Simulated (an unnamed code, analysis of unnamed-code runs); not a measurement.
# As_P in monolayer ZnPS3: energy, spin and levels, part 3 of 3

Question: what does As_P cost in monolayer ZnPS3, which spin state does it take, and where do its states lie against the vacuum level? Model: a cell of 40 host atoms with 1 P taken out and 1 As put in, with vacuum above and below.

unnamed code; plane-wave PAW DFT, PBE, LDA and PBEsol; supercells relaxed in a periodic cell with vacuum, the primitive cell and the final single points with the Coulomb interaction cut along the normal.

So far. Step 4 (Band edges against the vacuum level): The band edges were searched for over the zone, on the density of this mesh. The valence top lies 6.11 eV and the conduction bottom 4.01 eV below the vacuum level: a gap of 2.10 eV. Step 5 (Relaxing the neutral defect): With the common shift of the atoms taken out, the largest displacement is 0.14 Å, and the sheet with its defect is 0.05 Å thicker than the perfect one.

## Step 6: Energies and states on the vacuum scale

Level of this step: plane-wave PAW DFT, PBE, Coulomb cut-off along the normal; single point of a defect in a monolayer on the structure relaxed with PBE (unnamed code).

Single points with the cut-off give energies without the images along the normal, and levels against the vacuum; the images in the plane remain.

The cell differs from the one that the last finished run ended in (c 17.000 → 33.000 Å).

q0.point.pbe/input.yaml

```yaml
crystal:
  lattice:
    - [12.02398906, 0.00038646, 0.0]
    - [-6.01101367, 10.41364623, 0.0]
    - [0.0, 0.0, 33.0]
  atoms:
    - { symbol: Zn, position: [0.00052617, 0.00065655, 0.49918214] }
    - { symbol: Zn, position: [0.3325869, 0.16530409, 0.50036155] }
[... 20 atom lines left out ...]
    - { symbol: P, position: [0.66719303, 0.33403583, 0.46377673] }
    - { symbol: As, position: [0.66712482, 0.3339393, 0.53402778] }
    - { symbol: S, position: [0.5017131, 0.3340549, 0.45024217] }
[... 2 atom lines left out ...]
    - { symbol: S, position: [0.66715851, 0.51055821, 0.5496642] }
    - { symbol: S, position: [0.49050813, 0.15733174, 0.54963313] }
    - { symbol: S, position: [0.84371336, 0.33390114, 0.54965779] }
[... 9 atom lines left out ...]
    - { symbol: S, position: [0.83251994, 0.83735502, 0.54905818] }
  periodic: [true, true, false]
basis:
  ecutwfc: 420
  xc_grid: 2
hamiltonian:
  xc: pbe
kpoints:
  mp_grid: { grid: [2, 2, 1] }
scf:
  occupations: { method: fixed }
  max_iter: 80
output:
  forces: true
  eigenvalues: true
  eigenstates: { localisation: true }
  populations: true
  band_densities: [{ bands: [v1, v1] }, { bands: [c1, c1] }]
  write_density: true
  write_potential: true
  volumetric_format: npy
checkpoint:
  write: "../q0.point.pbe.run"
  compress: false
  write_wavefunctions: false
  write_every: 100000
```

Run with:

```console
$ dft run input.yaml --threads 4 --pin off --max-ram 10362MiB --backend cpu --events-out ev --progress --plain --runs-dir out
```

Numbers of over 12 decimals in the logs are rounded to 6 here.

The log of the run:

```text
[...]
Crystal: 40 atoms, lattice volume = 4132.124 Å³
Basis set: ecut = 420 eV, 80709 PW (Γ), exchange–correlation on 162×162×450 points (8 copies of the dense FFT grid, shifted against one another)
Bands: 185, of which v1, the nominal top of the filled ones, is band 145 counted from 1 (144 counted from 0)
Symmetry: 1 space group operations
[...]
k-points: 4
[...]
SCF iter   1: F=—  HF=-58362.976692 eV  |F-HF|=—  |Δ(HF+E_count)|=         —  Δρ=6.78e-4  dr2=3.65e-2  ethr=1.77e-3  ⟨swp⟩=7.0  Hψ=3650  notcnv=0  defer=143
[...]
SCF iter   9: F=-58362.986056 eV  HF=-58362.986056 eV  |F-HF|=4.77e-8  |Δ(HF+E_count)|=   2.51e-8  Δρ=5.11e-7  dr2=1.47e-8  ethr=3.45e-11  ⟨swp⟩=45.0  Hψ=11270  notcnv=0
SCF 1 converged in 9 iterations: F = -58362.986056 eV  dr2 = 1.47e-8
[...]
SCF converged after 9 iterations
Free energy (F): -58362.986056 eV
[...]
Internal energy: -58362.986056 eV  (E = F + TS)
E sigma→0 (E₀):  -58362.986056 eV
Fermi energy:    -6.304471 eV
[...]
--- Forces (eV/Å), atoms counted from 1 ---
  atom   1  Zn     0.00015139    -0.00030387     0.00145008
  atom   2  Zn     0.00084631     0.00218152     0.00142797
  [... 18 atoms left out ...]
  atom  21  Zn     0.00102820     0.00054537     0.00082321
  [... 1 atom left out ...]
  atom  23  P     -0.00044572    -0.00009733     0.01145007
  atom  24  As     0.00001484     0.00090745    -0.00478480
  atom  25  S      0.00101715     0.00041932    -0.00102236
  atom  26  S     -0.00086303    -0.00130876    -0.00190582
  atom  27  S      0.00038887     0.00033025    -0.00155778
  atom  28  S     -0.00112722     0.00094314    -0.00084436
  atom  29  S     -0.00002119     0.00023429     0.00015669
  atom  30  S      0.00134214    -0.00026372    -0.00022383
  [... 10 atoms left out ...]
  max |Σ_I F_I| component: 1.16e-5 eV/Å
--- Band table (eV) ---
[...]
[... further k-points left out ...]
  ° read free of the cell's end (the report's vacuum.weakly_bound_levels)
--- Löwdin populations: 40 sites ---
  site symbol       q [e]
     0     Zn     10.7486
     1     Zn     10.7490
  [... 18 atoms left out ...]
    20     Zn     10.7490
  [... 1 atom left out ...]
    22      P      4.2398
    23     As     14.3531
    24      S      6.4812
    25      S      6.4812
    26      S      6.4813
    27      S      6.4950
    28      S      6.4949
    29      S      6.4950
  [... 10 atoms left out ...]
  spilling = 0.014697 (of n_electrons = 290.000000)
--- Band densities, each state counted as filled ---
  window                                       electrons  max residual (eV)  cut levels
  bands: [v1, v1]                               2.000000             3.5e-9           0
  bands: [c1, c1]                               2.000000             4.5e-4           0
```

The job ended after 2.4 min (4 threads of Arm Neoverse V1, shared host; peak memory 6.9 GiB).

With the cut-off the largest force on the relaxed structure is 0.011 eV/Å, so the structure stays at rest.

From eigenstates.tsv, first k-point; energies on the run's zero. The participation number counts the atoms that a state is spread over, of 40; bands count from 0.

```csv
spin,band,energy (eV),occupation,participation,largest share on,share
both,139,-6.489,2.00,20.6,S37,0.08
both,140,-6.484,2.00,28.3,S8,0.05
both,141,-6.483,2.00,28.2,S19,0.06
both,142,-6.392,2.00,15.9,S26,0.11
both,143,-6.363,2.00,17.0,S40,0.08
both,144,-6.362,2.00,17.2,S18,0.10
both,145,-4.173,0.00,17.3,As24,0.12
both,146,-3.705,0.00,22.6,S29,0.09
both,147,-3.466,0.00,20.3,Zn1,0.13
both,148,-3.435,0.00,23.7,Zn21,0.10
both,149,-3.435,0.00,23.8,Zn22,0.11
```

Under PBE at the first k-point of a 2×2×1 Γ-centred mesh, the highest filled state is spread over 17 of 40 atoms, and the lowest empty one, 2.19 eV above it, is spread over 17 of 40 atoms.

Löwdin populations of the atoms near the centre, and their excess over far atoms of the same element, which can also hold differences between inequivalent host sites (the log counts sites from 0):

```csv
atom,distance from the centre (Å),electrons,excess
As24,0.02,14.353,-
S29,2.18,6.495,0.010
S28,2.19,6.495,0.010
S30,2.19,6.495,0.010
P23,2.30,4.240,-0.007
S25,3.39,6.481,-0.004
S27,3.39,6.481,-0.004
S26,3.40,6.481,-0.004
```

Smooth density of the highest filled band in the ca plane at fractional y = 0.333, through the centre, with atoms of P and S and As within 0.45 Å of it.

Values in units of 1e-3 Å⁻³, 13 rows by 16 columns, each cell a mean:
```
0.0 0.0 0.0 0.0 0.4 1.5 0.5 0.1 0.3 0.1 0.0 0.0 0.0 0.0 0.0 0.0
0.0 0.0 0.0 0.0 0.1 0.3 0.1 0.9 1.6 0.5 0.1 0.0 0.0 0.0 0.0 0.0
0.0 0.0 0.0 0.0 0.3 0.7 0.1 0.7 1.5 0.7 0.1 0.0 0.0 0.0 0.0 0.0
0.0 0.0 0.0 0.0 0.2 0.8 0.2 0.1 0.2 0.1 0.0 0.0 0.0 0.0 0.0 0.0
0.0 0.0 0.0 0.0 0.1 0.1 0.0 0.1 0.3 0.0 0.0 0.0 0.0 0.0 0.0 0.0
0.0 0.0 0.0 0.0 0.5 1.0 0.4 0.2 0.7 0.3 0.0 0.0 0.0 0.0 0.0 0.0
0.0 0.0 0.0 0.1 0.8 1.6 1.1 0.1 0.4 0.2 0.0 0.0 0.0 0.0 0.0 0.0
0.0 0.0 0.0 0.0 0.2 0.6 0.2 0.2 0.8 0.1 0.0 0.0 0.0 0.0 0.0 0.0
0.0 0.0 0.0 0.0 0.1 0.1 0.0 0.6 1.2 0.8 0.0 0.0 0.0 0.0 0.0 0.0
0.0 0.0 0.0 0.0 0.0 0.1 0.0 0.2 0.8 0.3 0.0 0.0 0.0 0.0 0.0 0.0
0.0 0.0 0.0 0.0 0.0 0.0 0.0 0.0 0.1 0.0 0.0 0.0 0.0 0.0 0.0 0.0
0.0 0.0 0.0 0.0 0.2 0.4 0.1 0.1 0.1 0.0 0.0 0.0 0.0 0.0 0.0 0.0
0.0 0.0 0.0 0.1 1.1 1.4 0.6 0.0 0.1 0.0 0.0 0.0 0.0 0.0 0.0 0.0
```
Columns run along c (16.0 Å, from fractional 0.29 to 0.78 of the cell), rows up along a (12.0 Å). Atoms in or near the plane, at fractional coordinates: P at (0.47, 0.17), P at (0.53, 0.17), S at (0.45, 0.00), S at (0.55, 0.33), P at (0.46, 0.67), As at (0.53, 0.67), S at (0.45, 0.50), S at (0.55, 0.84).

Smooth density of the lowest empty band in the ca plane at fractional y = 0.333, through the centre, with atoms of P and S and As within 0.45 Å of it.

Values in units of 1e-2 Å⁻³, 13 rows by 16 columns, each cell a mean:
```
0.0 0.0 0.0 0.0 0.0 0.2 0.1 0.9 3.9 1.5 0.1 0.0 0.0 0.0 0.0 0.0
0.0 0.0 0.0 0.0 0.0 0.0 0.0 0.6 6.0 1.7 0.1 0.0 0.0 0.0 0.0 0.0
0.0 0.0 0.0 0.0 0.0 0.0 0.1 2.1 9.4 1.7 0.0 0.0 0.0 0.0 0.0 0.0
0.0 0.0 0.0 0.0 0.5 0.5 1.1 1.4 5.5 2.1 0.1 0.0 0.0 0.0 0.0 0.0
0.0 0.0 0.0 0.0 0.8 0.9 1.7 1.7 7.1 4.9 0.1 0.0 0.0 0.0 0.0 0.0
0.0 0.0 0.0 0.0 0.1 0.2 0.3 0.5 1.9 0.4 0.0 0.0 0.0 0.0 0.0 0.0
0.0 0.0 0.0 0.0 0.6 0.3 0.2 0.0 0.1 0.1 0.0 0.0 0.0 0.0 0.0 0.0
0.0 0.0 0.0 0.0 0.3 0.1 0.1 0.0 0.1 0.1 0.0 0.0 0.0 0.0 0.0 0.0
0.0 0.0 0.0 0.0 0.0 0.0 0.0 0.1 0.2 0.1 0.0 0.0 0.0 0.0 0.0 0.0
0.0 0.0 0.0 0.0 0.0 0.0 0.0 0.1 0.3 0.1 0.0 0.0 0.0 0.0 0.0 0.0
0.0 0.0 0.0 0.0 0.2 0.3 0.1 0.2 0.5 0.2 0.0 0.0 0.0 0.0 0.0 0.0
0.0 0.0 0.0 0.0 0.2 0.2 0.1 0.2 0.6 0.2 0.0 0.0 0.0 0.0 0.0 0.0
0.0 0.0 0.0 0.0 0.2 0.3 0.2 0.1 0.2 0.1 0.0 0.0 0.0 0.0 0.0 0.0
```
Columns run along c (16.0 Å, from fractional 0.29 to 0.78 of the cell), rows up along a (12.0 Å). Atoms in or near the plane, at fractional coordinates: P at (0.47, 0.17), P at (0.53, 0.17), S at (0.45, 0.00), S at (0.55, 0.33), P at (0.46, 0.67), As at (0.53, 0.67), S at (0.45, 0.50), S at (0.55, 0.84).

Electrostatic potential energy in the ca plane at fractional y = 0.333, through the centre, with atoms of P and S and As within 0.45 Å of it. With pseudopotentials it is smooth inside the atoms' cores, unlike the true potential.

Ten even steps from '0' (-44 eV) to '9' (0 eV), each cell a mean:
```
99999999999961003899999999999999999999999999
99999999999987567999998778999999999999999999
99999999999999999999972115899999999999999999
99999999999999999999850212799999999999999999
99999999999999999999861014899999999999999999
99999999999999877888876568999999999999999999
99999999999997411477555568999999999999999999
99999999999985000056599747999999999999999999
99999999999986100166478657999999999999999999
99999999999987544688755578999999999999999999
99999999999974225899888899999999999999999999
99999999999950102799999999999999999999999999
99999999999961003899999999999999999999999999
99999999999987568999998889999999999999999999
99999999999999999999974236999999999999999999
99999999999999999999840102899999999999999999
99999999999999999999850003899999999999999999
99999999999999887888875457999999999999999999
99999999999998521377521368999999999999999999
99999999999986100046100048999999999999999999
99999999999987200157300058999999999999999999
99999999999998644688754689999999999999999999
99999999999974115899988999999999999999999999
99999999999950111799999999999999999999999999
```
Columns run along c (16.0 Å, from fractional 0.29 to 0.78 of the cell; values clipped at the 3rd and 97th percentile), rows up along a (12.0 Å). Atoms in or near the plane, at fractional coordinates: P at (0.47, 0.17), P at (0.53, 0.17), S at (0.45, 0.00), S at (0.55, 0.33), P at (0.46, 0.67), As at (0.53, 0.67), S at (0.45, 0.50), S at (0.55, 0.84).

Formation energy from total energies, with P (black phosphorus) and As (grey arsenic (A7)) as references:

```csv
total moment (μB),formation energy (eV)
0,1.07
```

## Step 7: The same structures under LDA

LDA on the structures relaxed with PBE shows how much of the energy belongs to the functional at a fixed structure; lattice and atoms are not at rest under it.

q0.point.lda/input.yaml, as its differences from q0.point.pbe/input.yaml of step 6:

```diff
@@ -23,3 +23,3 @@
 hamiltonian:
-  xc: pbe
+  xc: lda
 kpoints:
@@ -32,10 +32,4 @@
   eigenvalues: true
-  eigenstates: { localisation: true }
-  populations: true
-  band_densities: [{ bands: [v1, v1] }, { bands: [c1, c1] }]
-  write_density: true
-  write_potential: true
-  volumetric_format: npy
 checkpoint:
-  write: "../q0.point.pbe.run"
+  write: "../q0.point.lda.run"
   compress: false
```

The log of the run:

```text
[...]
Crystal: 40 atoms, lattice volume = 4132.124 Å³
Basis set: ecut = 420 eV, 80709 PW (Γ), exchange–correlation on 162×162×450 points (8 copies of the dense FFT grid, shifted against one another)
Bands: 185, of which v1, the nominal top of the filled ones, is band 145 counted from 1 (144 counted from 0)
Symmetry: 1 space group operations
[...]
k-points: 4
[...]
SCF iter   1: F=—  HF=-56708.238847 eV  |F-HF|=—  |Δ(HF+E_count)|=         —  Δρ=2.78e-3  dr2=3.37e-1  ethr=1.77e-3  ⟨swp⟩=7.0  Hψ=3681  notcnv=0  defer=143
[...]
SCF iter   9: F=-56708.159105 eV  HF=-56708.159104 eV  |F-HF|=1.36e-7  |Δ(HF+E_count)|=   4.14e-7  Δρ=1.16e-6  dr2=8.38e-8  ethr=3.45e-11  ⟨swp⟩=42.8  Hψ=8397  notcnv=0
SCF 1 converged in 9 iterations: F = -56708.159105 eV  dr2 = 8.38e-8
[...]
SCF converged after 9 iterations
Free energy (F): -56708.159105 eV
[...]
Internal energy: -56708.159105 eV  (E = F + TS)
E sigma→0 (E₀):  -56708.159105 eV
Fermi energy:    -6.491408 eV
[...]
--- Forces (eV/Å), atoms counted from 1 ---
  atom   1  Zn     0.00006639    -0.00032145     0.00419887
  atom   2  Zn     0.00702737    -0.00412298     0.01832291
  [... 18 atoms left out ...]
  atom  21  Zn    -0.00743084     0.00297729     0.01791203
  [... 1 atom left out ...]
  atom  23  P     -0.00048345    -0.00019319     0.09958206
  atom  24  As     0.00009076     0.00100242    -0.10952052
  atom  25  S      0.07247862     0.00053961     0.39653284
  atom  26  S     -0.03676902    -0.06286757     0.39574092
  atom  27  S     -0.03503281     0.06228901     0.39625992
  atom  28  S      0.02186543    -0.03917232    -0.44123732
  atom  29  S      0.02313378     0.03998780    -0.44015789
  atom  30  S     -0.04481253    -0.00024149    -0.44066384
  [... 10 atoms left out ...]
  max |Σ_I F_I| component: 1.40e-5 eV/Å
--- Band table (eV) ---
[...]
[... further k-points left out ...]
  ° read free of the cell's end (the report's vacuum.weakly_bound_levels)
```

The job ended after 1.7 min (4 threads; peak memory 5.8 GiB; 6.7 min of CPU time).

Formation energy from total energies, with P (black phosphorus) and As (grey arsenic (A7)) as references:

```csv
total moment (μB),formation energy (eV)
0,1.06
```

Against PBE the formation energy goes from 1.07 to 1.06 eV.

## Step 8: The same structures under PBEsol

PBEsol on the structures relaxed with PBE shows how much of the energy belongs to the functional at a fixed structure; lattice and atoms are not at rest under it.

q0.point.pbesol/input.yaml, as its differences from q0.point.lda/input.yaml of step 7:

```diff
@@ -23,3 +23,3 @@
 hamiltonian:
-  xc: lda
+  xc: pbesol
 kpoints:
@@ -33,3 +33,3 @@
 checkpoint:
-  write: "../q0.point.lda.run"
+  write: "../q0.point.pbesol.run"
   compress: false
```

The log of the run:

```text
[...]
Crystal: 40 atoms, lattice volume = 4132.124 Å³
Basis set: ecut = 420 eV, 80709 PW (Γ), exchange–correlation on 162×162×450 points (8 copies of the dense FFT grid, shifted against one another)
Bands: 185, of which v1, the nominal top of the filled ones, is band 145 counted from 1 (144 counted from 0)
Symmetry: 1 space group operations
[...]
k-points: 4
[...]
SCF iter   1: F=—  HF=-57493.925805 eV  |F-HF|=—  |Δ(HF+E_count)|=         —  Δρ=1.99e-3  dr2=2.25e-1  ethr=1.77e-3  ⟨swp⟩=7.0  Hψ=3666  notcnv=0  defer=143
[...]
SCF iter   9: F=-57493.884006 eV  HF=-57493.884006 eV  |F-HF|=6.10e-8  |Δ(HF+E_count)|=   2.51e-7  Δρ=8.15e-7  dr2=2.21e-8  ethr=3.45e-11  ⟨swp⟩=44.0  Hψ=7423  notcnv=0
SCF 1 converged in 9 iterations: F = -57493.884006 eV  dr2 = 2.21e-8
[...]
SCF converged after 9 iterations
Free energy (F): -57493.884006 eV
[...]
Internal energy: -57493.884006 eV  (E = F + TS)
E sigma→0 (E₀):  -57493.884006 eV
Fermi energy:    -6.318739 eV
[...]
--- Forces (eV/Å), atoms counted from 1 ---
  atom   1  Zn     0.00013394    -0.00030663     0.00412889
  atom   2  Zn     0.00389779    -0.00164564     0.00942587
  [... 18 atoms left out ...]
  atom  21  Zn    -0.00375957     0.00140228     0.00885493
  [... 1 atom left out ...]
  atom  23  P     -0.00043576    -0.00011557     0.11357096
  atom  24  As     0.00005256     0.00093763    -0.10140758
  atom  25  S      0.01422899     0.00047474     0.22314598
  atom  26  S     -0.00756005    -0.01264881     0.22231351
  atom  27  S     -0.00609393     0.01181619     0.22273456
  atom  28  S      0.01224470    -0.02231652    -0.25085556
  atom  29  S      0.01340019     0.02333802    -0.24980333
  atom  30  S     -0.02544776    -0.00025933    -0.25025341
  [... 10 atoms left out ...]
  max |Σ_I F_I| component: 3.70e-6 eV/Å
--- Band table (eV) ---
[...]
[... further k-points left out ...]
  ° read free of the cell's end (the report's vacuum.weakly_bound_levels)
```

It took 98 s on 4 threads; peak memory 6.1 GiB.

Formation energy from total energies, with P (black phosphorus) and As (grey arsenic (A7)) as references:

| total moment (μB) | formation energy (eV) |
| --- | --- |
| 0 | 1.06 |

Against PBE the formation energy goes from 1.07 to 1.06 eV.

## Step 9: Outcome

* valence top of the perfect sheet below vacuum: 6.11 eV
* gap of the perfect sheet (PBE): 2.10 eV
* largest displacement, common shift taken out: 0.14 Å
* atoms nearest to the centre: As 0.02, S 2.18, S 2.19, S 2.19, P 2.30, S 3.39, S 3.39, S 3.40 Å
* formation energy, elements as references (PBE): 1.07 eV
* formation energy, elements as references (LDA): 1.06 eV
* formation energy, elements as references (PBEsol): 1.06 eV
* moment of the lowest state among those obtained: 0 μB
* levels over 0.1 eV inside the gap, on about a quarter of the atoms or fewer: 0
* further levels over 0.1 eV inside the gap, spread wider: 1

**Reading.** Under PBE the neutral defect costs 1.07 eV against the perfect sheet and the elements' reference phases, without spin polarisation, the only state obtained. At the first k-point no level inside the gap and clear of its edges is confined to about a quarter of the atoms or fewer. 1 more level lies inside the gap, spread over more atoms. Across PBE, LDA and PBEsol the formation energy spans 0.01 eV on one structure. What this leaves open: the images lie 12.0 Å apart in the plane; semilocal functionals make the gap too small and spread bound carriers; Kohn–Sham levels are not transition levels, and excitons, strong in sheets, are left out; a free-standing sheet, no substrate.

[Logs are printed without paths, hosts, clocks, repeated set-up lines and the standing remarks that a program may print on its own settings, such as how far it seeks lower states.]

[Hosts, paths, dates, database ids (printed as entryN), source tags and the programs' standing remarks are cut or masked in the printed files.]

[Maps of the electrostatic potential energy from the unnamed code leave out the sawtooth potential of an applied field or a dipole correction, so their vacuum need not be flat.]
